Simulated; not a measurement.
## MgO (Periclase): band edges against volume

How do the gap and the masses of MgO (Periclase) follow its volume? The cell was relaxed beforehand at this level; its volume lies 0.7 % under that of the starting entry.

Method: DFT r2SCAN, scalar-relativistic, plane waves, PAW; PAW set soft_1.

Most raw output is cut from this account.

The database entry behind the starting cell differs from later determinations by our own check (about 0.1 % long), so it need not match the best structure at ambient conditions.

## (1) The structure

Symmetry: Fm-3m, No. 225, cubic system. The conventional cell has a = 4.208 Å, b = 4.208 Å, c = 4.208 Å, α = 90.00°, β = 90.00°, γ = 90.00°. Nearest to Mg lie 6 O at 2.10 Å. Nearest to O lie 6 Mg at 2.10 Å. Farther neighbours and most contacts between anions are not listed.

## (2) Tight relaxation

The runs that follow take small differences, which need a base closer to rest than an ordinary relaxation gives.

File input.yaml:

```yaml
crystal:
  lattice:
    - [0.0, 2.1037707007, 2.1037707007]
    - [2.1037707007, 0.0, 2.1037707007]
    - [2.1037707007, 2.1037707007, 0.0]
  atoms:
    - { symbol: Mg, position: [0.0, 0.0, 0.0] }
    - { symbol: O, position: [0.5, 0.5, 0.5] }
kpoints:
  mp_grid: { grid: [8, 8, 8] }
hamiltonian:
  xc: r2scan
  pseudopotentials: { kind: paw, paw: { folder: soft_1 } }
scf:
  occupations: { method: fixed }
output:
  forces: true
  stress: true
  eigenvalues: true
basis:
  ecutwfc: 600.0
relax:
  adjacent_minimum: "off"
  f_tol: 0.001
  max_steps: 60
  cell: { stress_tol: 0.01 }
```

Command:

```bash
dft run input.yaml --threads 4 --pin off --max-ram 9216MiB --backend cpu --events-out ev --progress --plain --runs-dir out
```

Run time: 0.66 s. Hardware: 4 threads of Intel Xeon 6975P-C (Granite Rapids), shared host; peak memory 0.4 GiB.

Little changed from the start: no atom moved by 0.005 Å and no cell edge by 0.1 %.

Numbers from this step:

- free energy: -2498.3263 eV
- pressure: 0.001932 GPa
- energy per atom: -1249.1631 eV
- volume per atom: 9.311 Å³/atom
- VBM k: 0, 0, 0
- CBM k: 0, 0, 0
- gap on the ground-state mesh: 5.678 eV
- direct gap on the ground-state mesh: 5.678 eV

## (3) Cell, V/V0 = 1

A single point: the atoms stay put, and the electrons are solved self-consistently.

The unstrained member of the series.

Changes to input.yaml since step 2:

```diff
@@ -14,3 +14,3 @@
 scf:
-  occupations: { method: fixed }
+  occupations: { method: gaussian, width: 0.02 }
 output:
@@ -21,6 +21 @@
   ecutwfc: 600.0
-relax:
-  adjacent_minimum: "off"
-  f_tol: 0.001
-  max_steps: 60
-  cell: { stress_tol: 0.01 }
```

Wall time 0.39 s (4 threads); peak memory 0.38 GiB; 1.1 s of CPU time.

The pressure is 0.00 GPa.

The run ends at a pressure of 0.00 GPa.

## (4) Band edges, V/V0 = 1

Central differences along 13 directions give the curvature at each extremum. Two step lengths are used, which the caption names.

input.yaml, the sections that differ from step 3:

```yaml
scf:
  occupations: { method: gaussian, width: 0.01 }
  n_extra_bands: 8
output:
  eigenvalues: true
  eigenstates:
    kpoints:
      - [0.0, 0.0, 0.0]
      - [0.0, 0.002678604, 0.002678604]
      - [0.002678604, 0.0, 0.002678604]
      - [0.002678604, 0.002678604, 0.0]
      - [0.001894059, 0.001894059, 0.003788118]
      - [-0.001894059, 0.001894059, 0.0]
      - [0.001894059, 0.003788118, 0.001894059]
      - [-0.001894059, 0.0, 0.001894059]
      [... 98 more points cut here ...]
checkpoint:
  read: start.run
  write: ck
  compress: false
  write_wavefunctions: false
  write_every: 100000
# crystal, kpoints, hamiltonian, basis: as in step 3
```

It took 0.58 s on 4 threads; peak memory 0.34 GiB.

Principal masses from central differences at 0.008 and 0.03 1/Å; none where several bands meet, where no mass tensor could be fitted or where the gap at the point is too small for a parabola. Band extrema:

| band | point | k1 | k2 | k3 | valleys in the zone | degeneracy | E - E_VBM (eV) | direct gap there (eV) | m1 (m_e) | m2 (m_e) | m3 (m_e) | DOS mass of one valley (m_e) | conductivity mass (m_e) | non-parabolicity (1/eV) |
| --- | --- | --- | --- | --- | --- | --- | --- | --- | --- | --- | --- | --- | --- | --- |
| conduction | Γ | 0 | 0 | 0 | 1 | 1 | 5.678 | 5.678 | 0.365 | 0.365 | 0.365 | 0.365 | 0.365 | - |
| valence | Γ | 0 | 0 | 0 | 1 | 3 | 0 | 5.678 | - | - | - | - | - | - |

The gap is 5.678 eV.

## (5) Cell, V/V0 = 0.98

The volume is imposed; shape and ions relax where symmetry leaves them free.

The cell differs from the one that the last finished run ended in (a 2.975 → 2.955 Å, b 2.975 → 2.955 Å, c 2.975 → 2.955 Å).

input.yaml, the sections that differ from step 4:

```yaml
crystal:
  lattice:
    - [0.0, 2.0896510088, 2.0896510088]
    - [2.0896510088, 0.0, 2.0896510088]
    - [2.0896510088, 2.0896510088, 0.0]
  atoms:
    - { symbol: Mg, position: [0.0, 0.0, 0.0] }
    - { symbol: O, position: [0.5, 0.5, 0.5] }
scf:
  occupations: { method: gaussian, width: 0.02 }
output:
  forces: true
  stress: true
  eigenvalues: true
# kpoints, hamiltonian, basis: as in step 4
# checkpoint: removed
```

Elapsed: 0.39 s, on 4 threads; peak memory 0.39 GiB; 1 s of CPU time.

The pressure is 3.50 GPa.

The run ends at a pressure of 3.50 GPa.

## (6) Band edges, V/V0 = 0.98

input.yaml, the sections that differ from step 5:

```yaml
scf:
  occupations: { method: gaussian, width: 0.01 }
  n_extra_bands: 8
output:
  eigenvalues: true
  eigenstates:
    kpoints:
      - [0.0, 0.0, 0.0]
      - [0.0, 0.002660626, 0.002660626]
      - [0.002660626, 0.0, 0.002660626]
      - [0.002660626, 0.002660626, 0.0]
      - [0.001881347, 0.001881347, 0.003762694]
      - [-0.001881347, 0.001881347, 0.0]
      - [0.001881347, 0.003762694, 0.001881347]
      - [-0.001881347, 0.0, 0.001881347]
      [... 98 more points cut here ...]
checkpoint:
  read: start.run
  write: ck
  compress: false
  write_wavefunctions: false
  write_every: 100000
# crystal, kpoints, hamiltonian, basis: as in step 5
```

It took 0.59 s on 4 threads; peak memory 0.36 GiB.

Principal masses from central differences at 0.008 and 0.03 1/Å; none where several bands meet, where no mass tensor could be fitted or where the gap at the point is too small for a parabola. Band extrema:

| band | point | k1 | k2 | k3 | valleys in the zone | degeneracy | E - E_VBM (eV) | direct gap there (eV) | m1 (m_e) | m2 (m_e) | m3 (m_e) | DOS mass of one valley (m_e) | conductivity mass (m_e) | non-parabolicity (1/eV) |
| --- | --- | --- | --- | --- | --- | --- | --- | --- | --- | --- | --- | --- | --- | --- |
| conduction | Γ | 0 | 0 | 0 | 1 | 1 | 5.886 | 5.886 | 0.371 | 0.371 | 0.371 | 0.371 | 0.371 | - |
| valence | Γ | 0 | 0 | 0 | 1 | 3 | 0 | 5.886 | - | - | - | - | - | - |

The gap is 5.886 eV, +208 meV against the first member of the series.

## (7) Cell, V/V0 = 1.02

The cell differs from the one that the last finished run ended in (a 2.955 → 2.995 Å, b 2.955 → 2.995 Å, c 2.955 → 2.995 Å).

input.yaml, the sections that differ from step 6:

```yaml
crystal:
  lattice:
    - [0.0, 2.117703363, 2.117703363]
    - [2.117703363, 0.0, 2.117703363]
    - [2.117703363, 2.117703363, 0.0]
  atoms:
    - { symbol: Mg, position: [0.0, 0.0, 0.0] }
    - { symbol: O, position: [0.5, 0.5, 0.5] }
scf:
  occupations: { method: gaussian, width: 0.02 }
output:
  forces: true
  stress: true
  eigenvalues: true
# kpoints, hamiltonian, basis: as in step 6
# checkpoint: removed
```

Elapsed: 0.4 s, on 4 threads; peak memory 0.38 GiB; 1.1 s of CPU time.

The pressure is -3.16 GPa.

The run ends at a pressure of -3.16 GPa.

## (8) Band edges, V/V0 = 1.02

input.yaml, the sections that differ from step 7:

```yaml
scf:
  occupations: { method: gaussian, width: 0.01 }
  n_extra_bands: 8
output:
  eigenvalues: true
  eigenstates:
    kpoints:
      - [0.0, 0.0, 0.0]
      - [0.0, 0.002696344, 0.002696344]
      - [0.002696344, 0.0, 0.002696344]
      - [0.002696344, 0.002696344, 0.0]
      - [0.001906603, 0.001906603, 0.003813206]
      - [-0.001906603, 0.001906603, 0.0]
      - [0.001906603, 0.003813206, 0.001906603]
      - [-0.001906603, 0.0, 0.001906603]
      [... 98 more points cut here ...]
checkpoint:
  read: start.run
  write: ck
  compress: false
  write_wavefunctions: false
  write_every: 100000
# crystal, kpoints, hamiltonian, basis: as in step 7
```

Elapsed: 0.6 s, on 4 threads; peak memory 0.36 GiB.

Principal masses from central differences at 0.008 and 0.03 1/Å; none where several bands meet, where no mass tensor could be fitted or where the gap at the point is too small for a parabola. Band extrema:

| band | point | k1 | k2 | k3 | valleys in the zone | degeneracy | E - E_VBM (eV) | direct gap there (eV) | m1 (m_e) | m2 (m_e) | m3 (m_e) | DOS mass of one valley (m_e) | conductivity mass (m_e) | non-parabolicity (1/eV) |
| --- | --- | --- | --- | --- | --- | --- | --- | --- | --- | --- | --- | --- | --- | --- |
| conduction | Γ | 0 | 0 | 0 | 1 | 1 | 5.478 | 5.478 | 0.359 | 0.359 | 0.359 | 0.359 | 0.359 | - |
| valence | Γ | 0 | 0 | 0 | 1 | 3 | 0 | 5.478 | - | - | - | - | - | - |

The gap is 5.478 eV, -199 meV against the first member of the series.

## (9) Cell, V/V0 = 0.96

The cell differs from the one that the last finished run ended in (a 2.995 → 2.935 Å, b 2.995 → 2.935 Å, c 2.995 → 2.935 Å).

input.yaml, the sections that differ from step 8:

```yaml
crystal:
  lattice:
    - [0.0, 2.0753378815, 2.0753378815]
    - [2.0753378815, 0.0, 2.0753378815]
    - [2.0753378815, 2.0753378815, 0.0]
  atoms:
    - { symbol: Mg, position: [0.0, 0.0, 0.0] }
    - { symbol: O, position: [0.5, 0.5, 0.5] }
scf:
  occupations: { method: gaussian, width: 0.02 }
output:
  forces: true
  stress: true
  eigenvalues: true
# kpoints, hamiltonian, basis: as in step 8
# checkpoint: removed
```

It took 0.4 s on 4 threads; peak memory 0.39 GiB; 1.1 s of CPU time.

The pressure is 7.38 GPa.

The run ends at a pressure of 7.38 GPa.

## (10) Band edges, V/V0 = 0.96

input.yaml, the sections that differ from step 9:

```yaml
scf:
  occupations: { method: gaussian, width: 0.01 }
  n_extra_bands: 8
output:
  eigenvalues: true
  eigenstates:
    kpoints:
      - [0.0, 0.0, 0.0]
      - [0.0, 0.002642402, 0.002642402]
      - [0.002642402, 0.0, 0.002642402]
      - [0.002642402, 0.002642402, 0.0]
      - [0.001868461, 0.001868461, 0.003736921]
      - [-0.001868461, 0.001868461, 0.0]
      - [0.001868461, 0.003736921, 0.001868461]
      - [-0.001868461, 0.0, 0.001868461]
      [... 98 more points cut here ...]
checkpoint:
  read: start.run
  write: ck
  compress: false
  write_wavefunctions: false
  write_every: 100000
# crystal, kpoints, hamiltonian, basis: as in step 9
```

Elapsed: 0.59 s, on 4 threads; peak memory 0.36 GiB.

Principal masses from central differences at 0.008 and 0.03 1/Å; none where several bands meet, where no mass tensor could be fitted or where the gap at the point is too small for a parabola. Band extrema:

| band | point | k1 | k2 | k3 | valleys in the zone | degeneracy | E - E_VBM (eV) | direct gap there (eV) | m1 (m_e) | m2 (m_e) | m3 (m_e) | DOS mass of one valley (m_e) | conductivity mass (m_e) | non-parabolicity (1/eV) |
| --- | --- | --- | --- | --- | --- | --- | --- | --- | --- | --- | --- | --- | --- | --- |
| conduction | Γ | 0 | 0 | 0 | 1 | 1 | 6.104 | 6.104 | 0.377 | 0.377 | 0.377 | 0.377 | 0.377 | - |
| valence | Γ | 0 | 0 | 0 | 1 | 3 | 0 | 6.104 | - | - | - | - | - | - |

The gap is 6.104 eV, +426 meV against the first member of the series.

## (11) Cell, V/V0 = 1.04

The cell differs from the one that the last finished run ended in (a 2.935 → 3.014 Å, b 2.935 → 3.014 Å, c 2.935 → 3.014 Å).

input.yaml, the sections that differ from step 10:

```yaml
crystal:
  lattice:
    - [0.0, 2.1314550689, 2.1314550689]
    - [2.1314550689, 0.0, 2.1314550689]
    - [2.1314550689, 2.1314550689, 0.0]
  atoms:
    - { symbol: Mg, position: [0.0, 0.0, 0.0] }
    - { symbol: O, position: [0.5, 0.5, 0.5] }
scf:
  occupations: { method: gaussian, width: 0.02 }
output:
  forces: true
  stress: true
  eigenvalues: true
# kpoints, hamiltonian, basis: as in step 10
# checkpoint: removed
```

Wall time 0.4 s (4 threads); peak memory 0.39 GiB.

The pressure is -6.02 GPa.

The run ends at a pressure of -6.02 GPa.

## (12) Band edges, V/V0 = 1.04

input.yaml, the sections that differ from step 11:

```yaml
scf:
  occupations: { method: gaussian, width: 0.01 }
  n_extra_bands: 8
output:
  eigenvalues: true
  eigenstates:
    kpoints:
      - [0.0, 0.0, 0.0]
      - [0.0, 0.002713853, 0.002713853]
      - [0.002713853, 0.0, 0.002713853]
      - [0.002713853, 0.002713853, 0.0]
      - [0.001918984, 0.001918984, 0.003837968]
      - [-0.001918984, 0.001918984, 0.0]
      - [0.001918984, 0.003837968, 0.001918984]
      - [-0.001918984, 0.0, 0.001918984]
      [... 98 more points cut here ...]
checkpoint:
  read: start.run
  write: ck
  compress: false
  write_wavefunctions: false
  write_every: 100000
# crystal, kpoints, hamiltonian, basis: as in step 11
```

The job ended after 0.62 s (4 threads; peak memory 0.34 GiB; 1.9 s of CPU time).

Principal masses from central differences at 0.008 and 0.03 1/Å; none where several bands meet, where no mass tensor could be fitted or where the gap at the point is too small for a parabola. Band extrema:

| band | point | k1 | k2 | k3 | valleys in the zone | degeneracy | E - E_VBM (eV) | direct gap there (eV) | m1 (m_e) | m2 (m_e) | m3 (m_e) | DOS mass of one valley (m_e) | conductivity mass (m_e) | non-parabolicity (1/eV) |
| --- | --- | --- | --- | --- | --- | --- | --- | --- | --- | --- | --- | --- | --- | --- |
| conduction | Γ | 0 | 0 | 0 | 1 | 1 | 5.288 | 5.288 | 0.353 | 0.353 | 0.353 | 0.353 | 0.353 | - |
| valence | Γ | 0 | 0 | 0 | 1 | 3 | 0 | 5.288 | - | - | - | - | - | - |

The gap is 5.288 eV, -390 meV against the first member of the series.

## (13) Cell, V/V0 = 0.94

The cell differs from the one that the last finished run ended in (a 3.014 → 2.914 Å, b 3.014 → 2.914 Å, c 3.014 → 2.914 Å).

input.yaml, the sections that differ from step 12:

```yaml
crystal:
  lattice:
    - [0.0, 2.0608245543, 2.0608245543]
    - [2.0608245543, 0.0, 2.0608245543]
    - [2.0608245543, 2.0608245543, 0.0]
  atoms:
    - { symbol: Mg, position: [0.0, 0.0, 0.0] }
    - { symbol: O, position: [0.5, 0.5, 0.5] }
scf:
  occupations: { method: gaussian, width: 0.02 }
output:
  forces: true
  stress: true
  eigenvalues: true
# kpoints, hamiltonian, basis: as in step 12
# checkpoint: removed
```

Elapsed: 0.41 s, on 4 threads; peak memory 0.39 GiB.

The pressure is 11.67 GPa.

The run ends at a pressure of 11.67 GPa.

## (14) Band edges, V/V0 = 0.94

input.yaml, the sections that differ from step 13:

```yaml
scf:
  occupations: { method: gaussian, width: 0.01 }
  n_extra_bands: 8
output:
  eigenvalues: true
  eigenstates:
    kpoints:
      - [0.0, 0.0, 0.0]
      - [0.0, 0.002623923, 0.002623923]
      - [0.002623923, 0.0, 0.002623923]
      - [0.002623923, 0.002623923, 0.0]
      - [0.001855394, 0.001855394, 0.003710788]
      - [-0.001855394, 0.001855394, 0.0]
      - [0.001855394, 0.003710788, 0.001855394]
      - [-0.001855394, 0.0, 0.001855394]
      [... 98 more points cut here ...]
checkpoint:
  read: start.run
  write: ck
  compress: false
  write_wavefunctions: false
  write_every: 100000
# crystal, kpoints, hamiltonian, basis: as in step 13
```

It took 0.58 s on 4 threads; peak memory 0.36 GiB; 1.8 s of CPU time.

Principal masses from central differences at 0.008 and 0.03 1/Å; none where several bands meet, where no mass tensor could be fitted or where the gap at the point is too small for a parabola. Band extrema:

| band | point | k1 | k2 | k3 | valleys in the zone | degeneracy | E - E_VBM (eV) | direct gap there (eV) | m1 (m_e) | m2 (m_e) | m3 (m_e) | DOS mass of one valley (m_e) | conductivity mass (m_e) | non-parabolicity (1/eV) |
| --- | --- | --- | --- | --- | --- | --- | --- | --- | --- | --- | --- | --- | --- | --- |
| conduction | Γ | 0 | 0 | 0 | 1 | 1 | 6.332 | 6.332 | 0.384 | 0.384 | 0.384 | 0.384 | 0.384 | - |
| valence | Γ | 0 | 0 | 0 | 1 | 3 | 0 | 6.332 | - | - | - | - | - | - |

The gap is 6.332 eV, +654 meV against the first member of the series.

## (15) Cell, V/V0 = 1.06

The cell differs from the one that the last finished run ended in (a 2.914 → 3.034 Å, b 2.914 → 3.034 Å, c 2.914 → 3.034 Å).

input.yaml, the sections that differ from step 14:

```yaml
crystal:
  lattice:
    - [0.0, 2.1450315819, 2.1450315819]
    - [2.1450315819, 0.0, 2.1450315819]
    - [2.1450315819, 2.1450315819, 0.0]
  atoms:
    - { symbol: Mg, position: [0.0, 0.0, 0.0] }
    - { symbol: O, position: [0.5, 0.5, 0.5] }
scf:
  occupations: { method: gaussian, width: 0.02 }
output:
  forces: true
  stress: true
  eigenvalues: true
# kpoints, hamiltonian, basis: as in step 14
# checkpoint: removed
```

It took 0.43 s on 4 threads; peak memory 0.4 GiB; 1.2 s of CPU time.

The pressure is -8.61 GPa.

The run ends at a pressure of -8.61 GPa.

## (16) Band edges, V/V0 = 1.06

input.yaml, the sections that differ from step 15:

```yaml
scf:
  occupations: { method: gaussian, width: 0.01 }
  n_extra_bands: 8
output:
  eigenvalues: true
  eigenstates:
    kpoints:
      - [0.0, 0.0, 0.0]
      - [0.0, 0.002731139, 0.002731139]
      - [0.002731139, 0.0, 0.002731139]
      - [0.002731139, 0.002731139, 0.0]
      - [0.001931207, 0.001931207, 0.003862414]
      - [-0.001931207, 0.001931207, 0.0]
      - [0.001931207, 0.003862414, 0.001931207]
      - [-0.001931207, 0.0, 0.001931207]
      [... 98 more points cut here ...]
checkpoint:
  read: start.run
  write: ck
  compress: false
  write_wavefunctions: false
  write_every: 100000
# crystal, kpoints, hamiltonian, basis: as in step 15
```

The job ended after 0.62 s (4 threads; peak memory 0.35 GiB; 1.9 s of CPU time).

Principal masses from central differences at 0.008 and 0.03 1/Å; none where several bands meet, where no mass tensor could be fitted or where the gap at the point is too small for a parabola. Band extrema:

| band | point | k1 | k2 | k3 | valleys in the zone | degeneracy | E - E_VBM (eV) | direct gap there (eV) | m1 (m_e) | m2 (m_e) | m3 (m_e) | DOS mass of one valley (m_e) | conductivity mass (m_e) | non-parabolicity (1/eV) |
| --- | --- | --- | --- | --- | --- | --- | --- | --- | --- | --- | --- | --- | --- | --- |
| conduction | Γ | 0 | 0 | 0 | 1 | 1 | 5.105 | 5.105 | 0.347 | 0.347 | 0.347 | 0.347 | 0.347 | - |
| valence | Γ | 0 | 0 | 0 | 1 | 3 | 0 | 5.105 | - | - | - | - | - | - |

The gap is 5.105 eV, -572 meV against the first member of the series.

## (17) Cell, V/V0 = 0.91

The cell differs from the one that the last finished run ended in (a 3.034 → 2.883 Å, b 3.034 → 2.883 Å, c 3.034 → 2.883 Å).

input.yaml, the sections that differ from step 16:

```yaml
crystal:
  lattice:
    - [0.0, 2.038663433, 2.038663433]
    - [2.038663433, 0.0, 2.038663433]
    - [2.038663433, 2.038663433, 0.0]
  atoms:
    - { symbol: Mg, position: [0.0, 0.0, 0.0] }
    - { symbol: O, position: [0.5, 0.5, 0.5] }
scf:
  occupations: { method: gaussian, width: 0.02 }
output:
  forces: true
  stress: true
  eigenvalues: true
# kpoints, hamiltonian, basis: as in step 16
# checkpoint: removed
```

Run time: 0.37 s. Hardware: 4 threads; peak memory 0.39 GiB.

The pressure is 19.00 GPa.

The run ends at a pressure of 19.00 GPa.

(Continued in part 2 of 2.)

[Launcher and loader lines and one remark on files are left out of these logs.]

[Logs are printed without paths, hosts, clocks, repeated set-up lines and the standing remarks that a program may print on its own settings, such as how far it seeks lower states.]

[Hosts, paths, dates, database ids (printed as entryN), source tags and the programs' standing remarks are cut or masked in the printed files.]
